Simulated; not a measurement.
# Charge state +1 of V_B in BP (F-43m), part 2 of 2

Wanted: the geometry of V_B at charge +1 in BP (F-43m), and the states that it brings. We take a cell of 64 host atoms with 1 B taken out.

Plane-wave PAW DFT, r2SCAN; relaxation and single points of a defect supercell at fixed charge in a uniform background.

So far: The starting structure; Relaxation, r2SCAN.

## 3. Levels and charges at this geometry

Level of this step: plane-wave PAW DFT, r2SCAN; single point of a charged defect supercell on the structure relaxed with r2SCAN; PAW set soft_1.

The relaxed structure is kept and the sampling changed to a 2×2×2 shifted mesh. This run also reports how far each state near the gap is spread.

The sampling is now a 2×2×2 shifted mesh.

File qp1.point/input.yaml:

```yaml
crystal:
  checkpoint: "../qp1.relax.run"
  host: checkpoint
total_charge: 1
basis:
  ecutwfc: 500
  xc_grid: 2
hamiltonian:
  xc: r2scan
  pseudopotentials: { kind: paw, paw: { folder: soft_1 } }
kpoints:
  mp_grid: { grid: [2, 2, 2], shift: [0.5, 0.5, 0.5] }
scf:
  occupations: { method: fermi_dirac, width: 0.01 }
  max_iter: 100
output:
  forces: true
  eigenvalues: true
  charged_corrections:
    epsilon: 9.31
    static_epsilon: 9.42
    defect_position: [0.5, 0.5, 0.5]
  eigenstates: { localisation: true }
  populations: true
  band_densities: [{ bands: [v1, v1] }, { bands: [c1, c1] }]
  write_density: true
  write_potential: true
  volumetric_format: npy
  elf: true
checkpoint:
  read: "../qp1.relax.run"
  write: "../qp1.point.run"
  compress: false
  write_wavefunctions: false
  write_every: 100000
```

Started as:

```console
$ dft run input.yaml --threads 4 --pin off --max-ram 7536MiB --backend cpu --events-out ev --progress --plain --runs-dir out
```

Numbers of over 12 decimals in the logs are rounded to 6 here.

What it wrote:

```text
[...]
crystal.checkpoint: the structure is that of <dir>, a `relax` run, at its step 7: its result, under r2scan at a charge of 1 e; 63 atoms read, 0 with a starting moment; crystal.structure_sha256 for this input is
[...]
Crystal: 63 atoms, lattice volume = 746.819 Å³
Basis set: ecut = 500 eV, 18949 PW (Γ), exchange–correlation on 144×144×144 points (8 copies of the dense FFT grid, shifted against one another)
Bands: 189, of which v1, the nominal top of the filled ones, is band 126 counted from 1 (125 counted from 0)
Symmetry: 1 space group operations
[...]
k-points: 4 of 8 (time reversal used)
[...]
SCF iter   8: F=-29182.323490 eV  HF=-29182.323490 eV  |F-HF|=1.15e-8  |Δ(HF+E_count)|=   1.03e-7  Δρ=1.51e-6  dr2=3.40e-8  dr2_τ=1.16e-9  ethr=3.97e-11  ⟨swp⟩=20.5  Hψ=7058  notcnv=0
SCF 1 converged in 8 iterations: F = -29182.323490 eV  dr2 = 3.40e-8
[...]
SCF converged after 8 iterations
Free energy (F): -29182.323490 eV
[...]
Internal energy: -29182.323490 eV  (E = F + TS)
E sigma→0 (E₀):  -29182.323490 eV
Fermi energy:    9.087358 eV
[...]
--- Forces (eV/Å), atoms counted from 1 ---
  atom   1  B     -0.04103858    -0.03716534     0.04180693
  atom   2  B     -0.00796975    -0.02492008     0.03748105
  [... 9 atoms left out ...]
  atom  12  B     -0.04576210    -0.18096556     0.04565513
  [... 3 atoms left out ...]
  atom  16  P      0.05363158     0.24397572    -0.05664353
  [... 6 atoms left out ...]
  atom  23  P      0.46484404     0.41329113    -0.57841909
  [... 3 atoms left out ...]
  atom  27  B     -0.15895063     0.06939474     0.26602766
  atom  28  B     -0.13859075    -0.29258195    -0.08229453
  [... 9 atoms left out ...]
  atom  38  P      0.57822716     0.41189995    -0.46577404
  [... 3 atoms left out ...]
  atom  42  B     -0.26230719     0.07117744     0.15948279
  [... 1 atom left out ...]
  atom  44  B      0.08299745    -0.29198005     0.14035782
  [... 14 atoms left out ...]
  atom  59  B     -0.18461029    -0.24664108     0.18465364
  atom  60  P      0.54973864    -0.00332349    -0.55130157
  [... 3 atoms left out ...]
  max |Σ_I F_I| component: 1.07e-3 eV/Å
--- Charged-cell corrections in eV (Makov–Payne, q = +1.000 e, ε = 9.310 of the electrons, 9.420 with the ions) ---
[...]
E_corr1          = +0.241846  (monopole, q²α_M/2εL)
  F Makov-Payne    = n/a  (the rows are of the electrons' constant alone; dft place-levels tells what screens the charge)
[...]
--- Band table (eV) ---
[...]
[... further k-points left out ...]
--- Löwdin populations: 63 sites ---
  site symbol       q [e]
     0      B      3.6227
     1      B      3.6267
  [... 9 atoms left out ...]
    11      B      3.6099
  [... 3 atoms left out ...]
    15      P      4.4749
  [... 6 atoms left out ...]
    22      P      4.4634
  [... 3 atoms left out ...]
    26      B      3.6046
    27      B      3.6000
  [... 9 atoms left out ...]
    37      P      4.4634
  [... 3 atoms left out ...]
    41      B      3.6046
  [... 1 atom left out ...]
    43      B      3.6000
  [... 14 atoms left out ...]
    58      B      3.6042
    59      P      4.5109
  [... 3 atoms left out ...]
  spilling = 0.008307 (of n_electrons = 252.000000)
--- Band densities, each state counted as filled ---
  window                                       electrons  max residual (eV)  cut levels
  bands: [v1, v1]                               2.000000             3.0e-9           0
  bands: [c1, c1]                               2.000000             2.2e-4           0
```

It took 25 s on 4 threads of Intel Xeon 6975P-C (Granite Rapids), shared host; peak memory 3.5 GiB; 98 s of CPU time.

Under r2SCAN at a 2×2×2 shifted mesh the largest force component on this structure is 0.58 eV/Å, so it isn't at rest in these settings.

From eigenstates.tsv, first k-point; energies on the run's zero. The participation number counts the atoms that a state is spread over, of 63; bands count from 0.

| spin | band | energy (eV) | occupation | participation | largest share on | share |
| --- | --- | --- | --- | --- | --- | --- |
| both | 120 | 7.633 | 2.00 | 42.2 | B1 | 0.06 |
| both | 121 | 7.640 | 2.00 | 43.0 | B1 | 0.06 |
| both | 122 | 7.890 | 2.00 | 54.3 | B9 | 0.02 |
| both | 123 | 8.317 | 2.00 | 51.5 | P23 | 0.03 |
| both | 124 | 8.334 | 2.00 | 51.5 | B49 | 0.04 |
| both | 125 | 8.652 | 2.00 | 6.8 | P60 | 0.36 |
| both | 126 | 9.531 | 0.00 | 10.6 | P16 | 0.27 |
| both | 127 | 9.576 | 0.00 | 10.4 | P38 | 0.21 |
| both | 128 | 11.034 | 0.00 | 60.5 | B52 | 0.02 |
| both | 129 | 11.050 | 0.00 | 60.6 | B26 | 0.02 |
| both | 130 | 11.148 | 0.00 | 58.5 | P5 | 0.03 |

Under r2SCAN at the first k-point of a 2×2×2 shifted mesh, the highest filled state is spread over 7 of 63 atoms, and the lowest empty one, 0.88 eV above it, is spread over 11 of 63 atoms.

Löwdin populations of the atoms near the centre, and their excess over far atoms of the same element, which can also hold differences between inequivalent host sites (the log counts sites from 0):

| atom | distance from the centre (Å) | electrons | excess |
| --- | --- | --- | --- |
| P60 | 1.94 | 4.511 | 0.233 |
| P16 | 1.98 | 4.475 | 0.197 |
| P23 | 2.05 | 4.463 | 0.185 |
| P38 | 2.06 | 4.463 | 0.185 |
| B28 | 3.16 | 3.600 | -0.024 |
| B12 | 3.17 | 3.610 | -0.014 |
| B27 | 3.17 | 3.605 | -0.020 |
| B44 | 3.18 | 3.600 | -0.024 |

Smooth density of the highest filled band in the ac plane at fractional y = 0.500, through the centre, with atoms of B within 0.45 Å of it.

Ten steps, logarithmic in the rise over the least value, from '0' (0.01 × 1e-2 Å⁻³) to '9' (3.52 × 1e-2 Å⁻³), each cell a mean:
```
5542221000000000001222345
4444442101100001101345444
2346653211100011212466642
1356664222100012323577642
1345665332100002343676542
1234455542122221355554331
0111246642455554357531110
0012346545777787546542100
0112333368888999853333110
1111111479988899963111111
2210002578876789864100012
1110013577763577764100011
2210003578875577763100112
1111102589987788863111111
0112221479998899752222110
0012344368988888634432100
0001246645677665346531100
1123345642344432356443221
1345665442012111344665532
1356775232100002323676642
1356764222100012213566642
3345653111100011112455433
5433432100000000001233345
5542111000000000000111255
```
Columns run along a (9.1 Å), rows up along c (9.1 Å). Atoms in or near the plane, at fractional coordinates: B at (0.00, 0.00), B at (0.25, 0.25), B at (0.00, 0.50), B at (0.25, 0.75), B at (0.50, 0.00), B at (0.75, 0.25), B at (0.75, 0.75).

Smooth density of the lowest empty band in the ac plane at fractional y = 0.500, through the centre, with atoms of B within 0.45 Å of it.

Ten steps, logarithmic in the rise over the least value, from '_' (0.00 × 1e-2 Å⁻³) to '@' (4.75 × 1e-2 Å⁻³), each cell a mean:
```
##**++--::..__________________________....::==**##
**++==::::::::....__________________::----::--++##
++==----====--::::....______........--++**++----==
::::--==++++==--::::..______..::::::==**####++::::
__..--++****++----::..________::======%%%%##++--..
__..::--++++++====::....::::..::==****####**==::__
____....::--++**==::::--==++++--==##%%**----::..__
______..::--++++====++****######==++****==::..____
__......::------++**######%%@@@@##==--====--::..__
............::==**##%%####%%@@@@%%**::..::::......
::::....____::==**####**++##%%@@%%**--________....
..__________::==******==::==**####++--..__________
....________..==**####**====++**++==::..________..
..........____--**##%%##****####**==::............
......::::::..::++##%%%%########**--::::::::....__
__....::::--++==--**##########**==--====--::..____
____..::::--**##++--==++++++++==--++**++--::..____
__..::==++++**##++::..------::::--++++====--::..__
__..--++####**====::____....__..::--==****++--::__
....--++####**::::....________....::==****++==::..
==--::==++**++--......________....::--++++++--::--
**++==::--==--::......______........::--------==++
####**--........__________......____......::--++**
**##**==..____________..__....____________::==****
```
Columns run along a (9.1 Å), rows up along c (9.1 Å). Atoms in or near the plane, at fractional coordinates: B at (0.00, 0.00), B at (0.25, 0.25), B at (0.00, 0.50), B at (0.25, 0.75), B at (0.50, 0.00), B at (0.75, 0.25), B at (0.75, 0.75).

ELF in the ac plane at fractional y = 0.500, through the centre, with atoms of B within 0.45 Å of it. It is the smooth field of the valence electrons, not physical close to the nuclei.

Values, 13 rows by 16 columns, each cell a mean:
```
0.37 0.67 0.41 0.12 0.08 0.26 0.63 0.52 0.38 0.68 0.41 0.13 0.09 0.27 0.63 0.51
0.46 0.58 0.58 0.51 0.46 0.56 0.57 0.51 0.47 0.57 0.59 0.54 0.47 0.57 0.58 0.51
0.07 0.26 0.61 0.51 0.37 0.66 0.39 0.10 0.07 0.24 0.62 0.51 0.35 0.64 0.39 0.11
0.05 0.22 0.59 0.42 0.22 0.62 0.40 0.10 0.08 0.29 0.61 0.40 0.26 0.64 0.38 0.08
0.36 0.50 0.61 0.60 0.56 0.73 0.66 0.37 0.34 0.66 0.74 0.61 0.55 0.66 0.55 0.41
0.50 0.71 0.44 0.17 0.16 0.40 0.55 0.35 0.33 0.60 0.52 0.22 0.13 0.33 0.66 0.61
0.14 0.60 0.34 0.06 0.04 0.16 0.24 0.16 0.13 0.20 0.16 0.05 0.04 0.20 0.58 0.32
0.58 0.70 0.49 0.26 0.25 0.52 0.64 0.39 0.25 0.52 0.50 0.28 0.24 0.42 0.65 0.65
0.23 0.40 0.65 0.63 0.59 0.74 0.63 0.31 0.19 0.50 0.71 0.62 0.59 0.71 0.48 0.26
0.03 0.20 0.58 0.30 0.16 0.58 0.34 0.07 0.04 0.21 0.56 0.28 0.15 0.59 0.32 0.05
0.13 0.34 0.66 0.59 0.50 0.69 0.42 0.17 0.14 0.32 0.65 0.62 0.51 0.69 0.45 0.18
0.55 0.65 0.54 0.40 0.35 0.48 0.61 0.61 0.57 0.66 0.53 0.39 0.33 0.48 0.63 0.60
0.23 0.62 0.35 0.08 0.05 0.22 0.59 0.39 0.23 0.63 0.36 0.08 0.05 0.21 0.58 0.39
```
Columns run along a (9.1 Å), rows up along c (9.1 Å). Atoms in or near the plane, at fractional coordinates: B at (0.00, 0.00), B at (0.25, 0.25), B at (0.00, 0.50), B at (0.25, 0.75), B at (0.50, 0.00), B at (0.75, 0.25), B at (0.75, 0.75).

From the caveats of place-levels on the r2SCAN run of this state at a 2×2×2 shifted mesh, each cut to its opening words:

- charge +1: it parts from the run at its places by a charge that spreads by about 2.1 Å along one vector (1.6 Å or more is wide), by the spins about the atoms, where the [...]
- charge +1: its alignment with the host at atomic sites is doubtful: the mean over the far sites moves by +0.0647 eV from their farther parts to their nearer, more than [...]
- charge +1: the host's ions (past the first shell or, of a walk that freed a part, those that it held) aren't shown at rest: they stand up to 0.046 Å off their sites, 4.22 [...]
- charge +1: its displacements don't fall off away from the defect: farther atoms stand 0.017 Å off the host's places

## 4. Summary of results

```
charge                                                                 : +1
total moment                                                           : none, the run has no spin polarisation
energy gained in the first finished relaxation of this state as set up : 1.81 eV, from the randomly displaced start
largest displacement from the ideal sites                              : 0.10 Å
atoms nearest to the centre                                            : P 1.94, P 1.98, P 2.05, P 2.06, B 3.16, B 3.17, B 3.17, B 3.18, B 3.18, B 3.18, B 3.19, B 3.19, B 3.22, B 3.22 Å
highest filled state at the first k-point                              : spread over 7 of 63 atoms
lowest empty state at the first k-point                                : 0.88 eV above it, spread over 11 of 63 atoms
```

At charge +1 the cell relaxes by 1.81 eV from its start (a figure that depends in part on that start) in its first finished relaxation; after the last one (r2SCAN) atoms stand up to 0.10 Å from the ideal sites; at the first k-point the highest filled state is spread over 7 of 63 atoms and the lowest empty one lies 0.88 eV above it. place-levels (r2SCAN) holds charge +1 at 0 μB (lowest) and 2 μB (0.17 eV over the lowest), and puts (+1/0) at 0.08 eV above the valence top, with a gap of 1.37 eV. The energy fell by 1.815 eV from the randomly displaced start; against the sites as typed, P23 ends farthest off, by 0.10 Å, once the mean shift is taken out. Against a neutral run at the same places, place-levels reads the difference in charge as wide (2.11 Å where it is widest against the cell, wide from 1.57 Å); the carrier so read can be that of either run. What this leaves open: r2SCAN makes the gap too small and tends to spread out bound carriers; force components of up to 0.58 eV/Å remain in a run at the final settings.

[Logs are printed without paths, hosts, clocks, repeated set-up lines and the standing remarks that a program may print on its own settings, such as how far it seeks lower states.]

[Hosts, paths, dates, database ids (printed as entryN), source tags and the programs' standing remarks are cut or masked in the printed files.]

[A defect's name tells the site on which it was built; relaxed atoms can leave that site.]

[For some hosts the program warned that the k-mesh of the response run may be too coarse for force constants and the static dielectric constant; such warnings are not shown here.]
